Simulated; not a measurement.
# Bands by layer and vacuum level of bilayer T-PtSe2, part 2 of 2

Wanted: the bands by layer, the work function or ionisation potential, and valence spectra of bilayer T-PtSe2.

From the literature, measured:
- Band energy, valence band maximum of the bilayer, energy below the Fermi level: 0.8 eV (scanning tunnelling spectroscopy; MBE-grown two layers on HOPG; 77 K; Relative to the Fermi level, which depends on substrate and doping; not an intrinsic band energy). “Precise Layer-Dependent Electronic Structure of MBE-Grown PtSe2”, 2021, arxiv:2105.03334.

DFT, PBE, plane-wave PAW, default files, scalar-relativistic (the session's first sound run).

So far, gap on the k-mesh (eV): step 3 (relaxation) 0.673.

### 4. Bands by layer (continued)

Shapes are the site's partial DOS without matrix elements, which overweights lines from ligand s bands. The intensity by emission energy less the core level's binding energy, zero at the valence-band maximum; read off at these points; values in % of the unpolarised maximum:

```tsv
emission energy less the core level's binding energy (eV)	Se K-beta valence	Se K-beta valence, E along x	Se K-beta valence, E along y	Se K-beta valence, E along z	Se L3-N1	Pt L-beta5
-17.00	2.45	2.35	2.35	2.64	6.21	6.76
-16.50	2.77	2.64	2.64	3.04	8.81	7.46
-16.00	3.20	3.00	3.00	3.58	13.5	8.25
-15.50	3.75	3.47	3.47	4.30	22.2	9.16
-15.00	4.41	4.02	4.02	5.17	36.4	10.2
-14.50	5.09	4.60	4.60	6.05	56.3	11.2
-14.00	5.65	5.10	5.10	6.75	81.5	12.3
-13.50	5.98	5.43	5.43	7.08	99.7	13.4
-13.00	6.11	5.66	5.66	6.99	79.8	14.5
-12.50	6.25	5.97	5.97	6.80	44.1	15.6
-12.00	6.60	6.48	6.48	6.83	23.7	16.8
-11.50	7.24	7.26	7.26	7.19	14.3	18.3
-11.00	8.20	8.35	8.35	7.90	9.47	20.2
-10.50	9.56	9.85	9.85	8.99	6.77	22.7
-10.00	11.4	11.9	11.9	10.6	5.12	25.8
-9.50	14.1	14.7	14.7	12.8	4.07	29.6
-9.00	17.9	18.8	18.8	15.9	3.39	34.4
-8.50	23.5	24.9	24.9	20.5	2.99	40.3
-8.00	31.9	34.1	34.1	27.5	2.85	47.4
-7.50	44.1	47.3	47.3	37.6	3.12	55.6
-7.00	59.5	64.0	64.0	50.7	3.95	64.7
-6.50	74.9	80.5	80.5	63.9	5.01	74.1
-6.00	86.3	92.2	92.2	74.4	6.10	82.9
-5.50	91.4	96.1	96.1	82.0	7.17	90.4
-5.00	91.6	93.9	93.9	87.0	7.36	96.0
-4.50	89.7	90.4	90.4	88.4	7.24	99.2
-4.00	87.5	87.5	87.5	87.4	5.89	99.9
-3.50	88.0	87.0	87.0	89.9	5.25	97.8
-3.00	92.2	88.8	88.8	99.1	5.35	93.1
-2.50	97.5	90.8	90.8	111	4.34	86.2
-2.06	100.0	91.0	91.0	118	3.59	78.8
-2.00	99.9	90.8	90.8	118	3.51	77.7
-1.50	95.0	85.8	85.8	113	2.76	68.5
-1.00	81.0	73.3	73.3	96.5	1.98	59.4
-0.50	62.2	56.1	56.1	74.3	1.45	50.8
0.00	44.9	40.3	40.3	53.9	1.09	43.1
0.50	32.0	28.8	28.8	38.4	0.783	36.5
1.00	23.4	21.2	21.2	27.7	0.614	31.0
```

Window up to 4.4 eV. Shell moments, by row:

```tsv
element	shell	occupied states an atom	centre of occupied part (eV)	rms width of occupied part (eV)	centre up to the window's top (eV)	rms width up to the window's top (eV)
Se	4s	1.887	-12.7	2.931	-12.25	3.816
Se	4p	4.242	-3.836	2.279	-2.538	3.047
Pt	6s	0.7797	-8.161	4.558	-5.074	6.618
Pt	6p*	0.2333	-3.626	2.5	1.287	3.796
Pt	5d	8.715	-4.392	2.108	-3.727	2.691
```

Broadened DOS, unweighted empty DOS against E, zero at the valence-band maximum; read off at these points:

```tsv
E (eV)	broadened DOS, unweighted empty DOS (states/eV/cell)
-0.96	0
-0.76	1.7e-5
-0.46	0.00328
-0.26	0.0436
-0.06	0.298
0.04	0.613
0.14	1.09
0.44	2.77
0.64	3.44
0.84	3.99
1.14	4.56
1.34	4.96
1.54	5.33
1.74	4.84
2.04	2.38
2.24	0.996
2.44	0.283
2.74	0.0161
2.94	0.00114
3.14	0.00109
3.34	0.0114
3.64	0.164
3.84	0.562
```

The spectra weight each projected shell by its atomic cross section (Dirac–Hartree–Slater) and angular factor, for linear light with the analyser at 0° from the polarisation. Broadening, on top of any smearing of the DOS itself: a Gaussian of 0.3 eV and a Lorentzian of 0.2 eV plus 0.03 times the binding energy (full widths), Fermi edge at 300 K. Each atom is damped by exp[−depth/(λ cos θ)], θ = 45° from the normal, λ from the universal curve. Curves are cut 10 eV under the photon energy, above any shell that the free atom's threshold puts out of reach, or at the lower edge of the window: 11.2 eV at 21.2 eV, 17.2 eV at 60 eV, 17.2 eV at 1486.7 eV, 17.2 eV at 5950 eV and 17.2 eV at 9251.7 eV. A star in tables and legends marks shells that hold the states left over by the projection (0.9 % of the filled ones), a stand-in for orbitals that the files don't project on. Dipole terms alone, which is rough above 3 keV; no background, satellites or final-state effects.

How the area divides among the shells (%):

```tsv
shell	21.2 eV	60 eV	1486.7 eV	5950 eV	9251.7 eV
Se 4s	0.0	5.4	16.8	26.4	34.0
Se 4p	61.8	2.1	21.0	12.2	10.3
Pt 6s	0.1	0.1	0.8	2.0	3.0
Pt 5d	38.0	92.4	61.3	59.3	52.5
```

Cross sections used, in Mb an electron:

```tsv
shell	21.2 eV	60 eV	1486.7 eV	5950 eV	9251.7 eV
Se 4s	-	0.091	0.0011	6.6e-5	2.4e-5
Se 4p	2.0	0.044	6.9e-4	1.9e-5	4.9e-6
Pt 6s	0.067	0.011	2.6e-4	2.4e-5	1.1e-5
Pt 5d	3.6	1.1	0.0022	8.3e-5	2.2e-5
```

Regions along c: top from 13.1 to 19.1 Å, middle from 9.3 to 13.1 Å.

States with weight above 0.08 nearest the zero at K of the zone, within the window kept, -7.3 to 4.7 eV (levels that the program groups as degenerate share a row):

```tsv
E (eV)	weight, total	weight, top	weight, middle
-4.45	2.00	0.84	0.36
-4.35	2.00	0.80	0.45
-3.76	1.00	0.32	0.36
-3.50	1.00	0.42	0.19
-3.48	1.00	0.42	0.19
-2.77	1.00	0.26	0.50
-2.22	2.00	0.80	0.46
-1.75	2.00	0.84	0.37
0.41	2.00	0.78	0.50
1.62	2.00	0.67	0.71
```

States with weight above 0.08 nearest the zero at Γ of the zone, within the window kept, -7.3 to 4.7 eV (levels that the program groups as degenerate share a row):

```tsv
E (eV)	weight, total	weight, top	weight, middle
-3.80	2.00	0.87	0.35
-2.56	1.00	0.27	0.48
-2.14	1.00	0.38	0.26
-1.99	1.00	0.41	0.19
-1.27	2.00	0.49	1.03
-0.91	2.00	0.59	0.83
-0.25	1.00	0.27	0.49
1.64	2.00	0.71	0.60
2.21	2.00	0.66	0.71
3.75	1.00	0.36	0.20
```

States with weight above 0.08 nearest the zero at M of the zone, within the window kept, -7.3 to 4.7 eV (levels that the program groups as degenerate share a row):

```tsv
E (eV)	weight, total	weight, top	weight, middle
-3.13	1.00	0.32	0.38
-3.09	1.00	0.42	0.19
-2.91	1.00	0.44	0.15
-2.78	1.00	0.45	0.12
-2.60	1.00	0.32	0.38
-1.70	1.00	0.27	0.48
1.07	1.00	0.36	0.30
1.25	1.00	0.34	0.34
1.69	1.00	0.39	0.24
2.14	1.00	0.33	0.37
```

The largest force component on a free atom is 0.131 eV/Å. The relaxation held a dispersion term that this run leaves out, so the two needn't agree; the term doesn't enter the levels.

### 5. With spin–orbit coupling

This step: DFT, PBE, plane-wave PAW, default files, with spin-orbit coupling.

Spin–orbit coupling splits and shifts levels of heavy atoms, so the bands are solved again with spinors.

The input, input.yaml:

```yaml
crystal:
  lattice:
    - [3.7240000002, 0.0, 0.0]
    - [-1.8620000001, 3.2250786038, 0.0]
    - [0.0, 0.0, 22.593]
  atoms:
    - { symbol: Se, position: [0.3333333333, 0.6666666667, 0.6671316076] }
    - { symbol: Pt, position: [0.0, 0.0, 0.6083410624] }
    - { symbol: Se, position: [0.6666666667, 0.3333333333, 0.551081105] }
    - { symbol: Se, position: [0.3333333333, 0.6666666667, 0.448918895] }
    - { symbol: Pt, position: [0.0, 0.0, 0.3916589376] }
    - { symbol: Se, position: [0.6666666667, 0.3333333333, 0.3328683924] }
kpoints:
  mp_grid: { grid: [12, 12, 1] }
  band_path:
    path:
      - [0.3333333333333, 0.3333333333333, 0.0]
      - [0.0, 0.0, 0.0]
      - [0.5, 0.0, 0.0]
      - [0.3333333333333, 0.3333333333333, 0.0]
    npoints: 20
scf:
  occupations: { method: fermi_dirac, width: 0.02 }
  n_extra_bands: 18
hamiltonian:
  xc: pbe
  pseudopotentials: { kind: paw_fr }
output:
  forces: true
  write_potential: true
  volumetric_format: []
  fatbands: true
magnetization:
  noncollinear: true
  spin_orbit: true
```

Command:

```console
$ dft run input.yaml --threads 4 --pin off --max-ram 12288MiB --backend cpu --events-out ev --progress --plain --runs-dir out
```

Elapsed: 3 min, on 4 threads of AMD EPYC 7R43, shared host; peak memory 2.9 GiB.

Numbers from this step:

| Quantity | Value |
| --- | --- |
| free energy | -46994.4627 eV |
| Fermi energy | 3.418 eV |
| gap on the k-mesh | 0.2398 eV |
| gap on the path | 0.228 eV |
| least direct gap on the path | 0.7597 eV |
| valence top on path | 0.0119 eV |
| ionisation potential, upper face | 4.756 eV |
| upper vacuum level less the lowest empty level (Kohn–Sham affinity) | 4.516 eV |
| ionisation potential, lower face | 4.756 eV |

The electronic bands at the labelled points (eV, zero at the valence-band maximum; v1 is the highest filled band, c1 the lowest empty one):

```tsv
point	v4	v3	v2	v1	c1	c2	c3	c4
K	-1.86	-1.86	-1.68	-1.68	0.37	0.37	0.45	0.45
halfway	-1.24	-1.24	-0.72	-0.72	0.56	0.56	0.85	0.85
Γ	-0.73	-0.73	-0.23	-0.23	1.59	1.59	1.64	1.64
halfway	-1.19	-1.19	-0.70	-0.70	0.24	0.24	1.15	1.15
M	-2.60	-2.60	-1.69	-1.69	1.07	1.07	1.23	1.23
halfway	-1.91	-1.91	-1.54	-1.54	0.74	0.74	0.92	0.92
K	-1.86	-1.86	-1.68	-1.68	0.37	0.37	0.45	0.45
```

Side by side:

```tsv
quantity	this run	base run	difference
ionisation potential, upper face (eV)	4.7556	4.7788	-0.0232
upper vacuum level less the lowest empty level (Kohn–Sham affinity) (eV)	4.5157	4.5491	-0.0334
gap on the k-mesh (eV)	0.23984	0.22962	0.0102
```

One result that differs is the upper vacuum level less the lowest empty level (Kohn–Sham affinity), 4.52 eV against 4.55 eV.

### 6. Core holes

This step: DFT, PBE, plane-wave PAW, default files, scalar-relativistic.

System of this step: PtSe2. The cell holds 24 atoms: 16 Se and 8 Pt. Cell: a = 7.448 Å, b = 7.448 Å, c = 22.593 Å, α = 90.0°, β = 90.0°, γ = 120.0°. It derives from PtSe2. How the cell was made: sheets cut from a layered crystal; 2 sheets. Regions: L1, 4 atoms (4 Se); L2, 4 atoms (4 Pt); L3, 4 atoms (4 Se); mid, 4 atoms (4 Se); rest, 8 atoms (4 Pt and 4 Se). Vacuum lies along c.

XPS shifts tell sites apart. Each chosen atom gets a core hole in a self-consistent pass of its own, in a cell repeated 2×2×1 to part the hole from its images.

The input, input.yaml:

```yaml
crystal:
  lattice:
    - [7.4480000004, 0.0, 0.0]
    - [-3.7240000002, 6.4501572077, 0.0]
    - [0.0, 0.0, 22.593]
  atoms:
    - { symbol: Se, position: [0.1666666667, 0.3333333333, 0.6671316076] }
    - { symbol: Se, position: [0.1666666667, 0.8333333333, 0.6671316076] }
    - { symbol: Se, position: [0.6666666667, 0.3333333333, 0.6671316076] }
    - { symbol: Se, position: [0.6666666667, 0.8333333333, 0.6671316076] }
    - { symbol: Pt, position: [0.0, 0.0, 0.6083410624] }
    - { symbol: Pt, position: [0.0, 0.5, 0.6083410624] }
    - { symbol: Pt, position: [0.5, 0.0, 0.6083410624] }
    - { symbol: Pt, position: [0.5, 0.5, 0.6083410624] }
    - { symbol: Se, position: [0.3333333333, 0.1666666667, 0.551081105] }
    - { symbol: Se, position: [0.3333333333, 0.6666666667, 0.551081105] }
    - { symbol: Se, position: [0.8333333333, 0.1666666667, 0.551081105] }
    - { symbol: Se, position: [0.8333333333, 0.6666666667, 0.551081105] }
    - { symbol: Se, position: [0.1666666667, 0.3333333333, 0.448918895] }
    - { symbol: Se, position: [0.1666666667, 0.8333333333, 0.448918895] }
    - { symbol: Se, position: [0.6666666667, 0.3333333333, 0.448918895] }
    - { symbol: Se, position: [0.6666666667, 0.8333333333, 0.448918895] }
    - { symbol: Pt, position: [0.0, 0.0, 0.3916589376] }
    - { symbol: Pt, position: [0.0, 0.5, 0.3916589376] }
    - { symbol: Pt, position: [0.5, 0.0, 0.3916589376] }
    - { symbol: Pt, position: [0.5, 0.5, 0.3916589376] }
    - { symbol: Se, position: [0.3333333333, 0.1666666667, 0.3328683924] }
    - { symbol: Se, position: [0.3333333333, 0.6666666667, 0.3328683924] }
    - { symbol: Se, position: [0.8333333333, 0.1666666667, 0.3328683924] }
    - { symbol: Se, position: [0.8333333333, 0.6666666667, 0.3328683924] }
kpoints:
  mp_grid: { grid: [3, 3, 1] }
scf:
  occupations: { method: fermi_dirac, width: 0.02 }
  n_extra_bands: 8
hamiltonian:
  xc: pbe
  pseudopotentials: { kind: paw }
output:
  forces: true
  write_potential: true
  volumetric_format: []
  core_levels:
    shells: { Se: "3d", Pt: "4f" }
    counted_from: conduction_bottom
    add_spin: false
```

Wall time 1.8 min (4 threads); peak memory 3.4 GiB; 7 min of CPU time.

Numbers from this step:

```yaml
free_energy: -187698.4758 eV
fermi_energy: 3.320 eV
symmetry_operations: 48
gap_on_the_k_mesh: 0.6732 eV
ionisation_potential_upper_face: 5.042 eV
upper_vacuum_level_less_the_lowest_empty_level_kohn_sham_affinity: 4.369 eV
ionisation_potential_lower_face: 5.042 eV
```

Each level is the free energy with the hole less that without it. The electron stays in the lowest empty state, so these are excitation energies, not binding energies. The hole's nearest image is 7.4 Å away, and the holes carry no spin, so absolute levels are rough.

```tsv
atom	region	shell	level (eV)	shift (eV)	potential at nucleus, shift (V)	j lines (eV)	doubts
Se1	layer 1	3d	54.27	-0.35	-0.24	54.78 / 53.93	-
Pt5	layer 2	4f	73.46	-	+0.00	75.35 / 72.04	-
Se9	layer 3	3d	54.62	+0.00	+0.00	55.13 / 54.28	-
```

Levels of p, d and f shells are means over their two j lines, weighted by degeneracy; the splitting comes from the atom's own solve. Shifts count from the last listed atom of each element. With the electron kept in the cell, its attraction to the hole differs by site and enters these shifts. A higher potential at the nucleus binds core electrons more tightly, so that column is a rough initial-state shift.

The Se 3d lines of the listed atoms alone (other atoms of the cell aren't counted), as Gaussians 0.3 eV wide, no depth weighting. Intensity against Se 3d level; read off at these points:

```tsv
Se 3d level (eV)	intensity (%)
53.30	4.4e-4
53.40	0.0153
53.50	0.302
53.60	3.20
53.70	18.2
53.80	56.3
53.90	95.0
53.94	99.9
54.00	93.5
54.10	76.9
54.20	90.4
54.28	99.7
54.30	97.8
54.40	64.0
54.50	28.4
54.60	28.9
54.70	54.5
54.78	66.5
54.80	66.4
54.90	54.6
55.00	54.2
55.10	66.3
55.12	66.6
55.20	55.0
55.30	25.5
55.40	6.41
55.50	0.875
55.60	0.0653
55.70	0.00258
```

### 7. Results

```json
{
  "ionisation potential": "4.78 eV",
  "electron affinity (Kohn–Sham)": "4.55 eV",
  "Se core shifts among the listed atoms, from the last listed one": "-0.35 to +0.00 eV"
}
```

The valence top of bilayer T-PtSe2 lies 4.78 eV below the vacuum and the lowest empty level 4.55 eV without spin–orbit coupling (4.76 and 4.52 eV with it). The gap on the path is indirect, from a point between K and Γ to a point between Γ and M; with spin–orbit coupling it is indirect, between two points on the line from Γ to M, 0.23 eV. Core shifts: Se -0.35 to +0.00 eV. Among the sites run, the most bound Se 3d level is that of Se9 (layer 3), bonded to 3 Pt; the least bound, 0.35 eV shallower, that of Se1 (layer 1), bonded to 3 Pt. These are excitation energies with the electron kept in the cell, so its attraction to the hole, which differs by site, enters the order. At 21.2 eV the valence spectrum has its highest listed peaks within 10.8 eV at 1.8 eV (Se 4p), 3.2 eV (Pt 5d), 4.4 eV (Se 4p) and 5.8 eV (Se 4p). At 1486.7 eV the valence spectrum has its highest listed peaks within 13 eV at 2.3 eV (Pt 5d), 3.2 eV (Pt 5d), 4.4 eV (Pt 5d) and 5.7 eV (Pt 5d). The shell named is the one with most of the intensity, cross sections included, not always the one with most states there. In the main run, from 1486.7 eV towards hard X-rays the Se 4s share grows by 17 points, as its cross section falls more slowly with photon energy than those of the shells it gains on. With spin-orbit coupling on, the ionisation potential moves from 4.78 to 4.76 eV. No difference from the measured values is worked out, since they weren't matched one to one with these outputs. The in-plane lattice is the parent's, not this functional's own, and band edges are sensitive to such strain. The affinity uses the Kohn–Sham gap, which is too small, so the true affinity is lower and the true ionisation potential usually higher.

[Logs are printed without paths, hosts, clocks, repeated set-up lines and the standing remarks that a program may print on its own settings, such as how far it seeks lower states.]

[Hosts, paths, dates, database ids (printed as entryN), source tags and the programs' standing remarks are cut or masked in the printed files.]

[Maps of the electrostatic potential energy from the program leave out the sawtooth potential of an applied field or a dipole correction, so their vacuum need not be flat; work functions include it.]
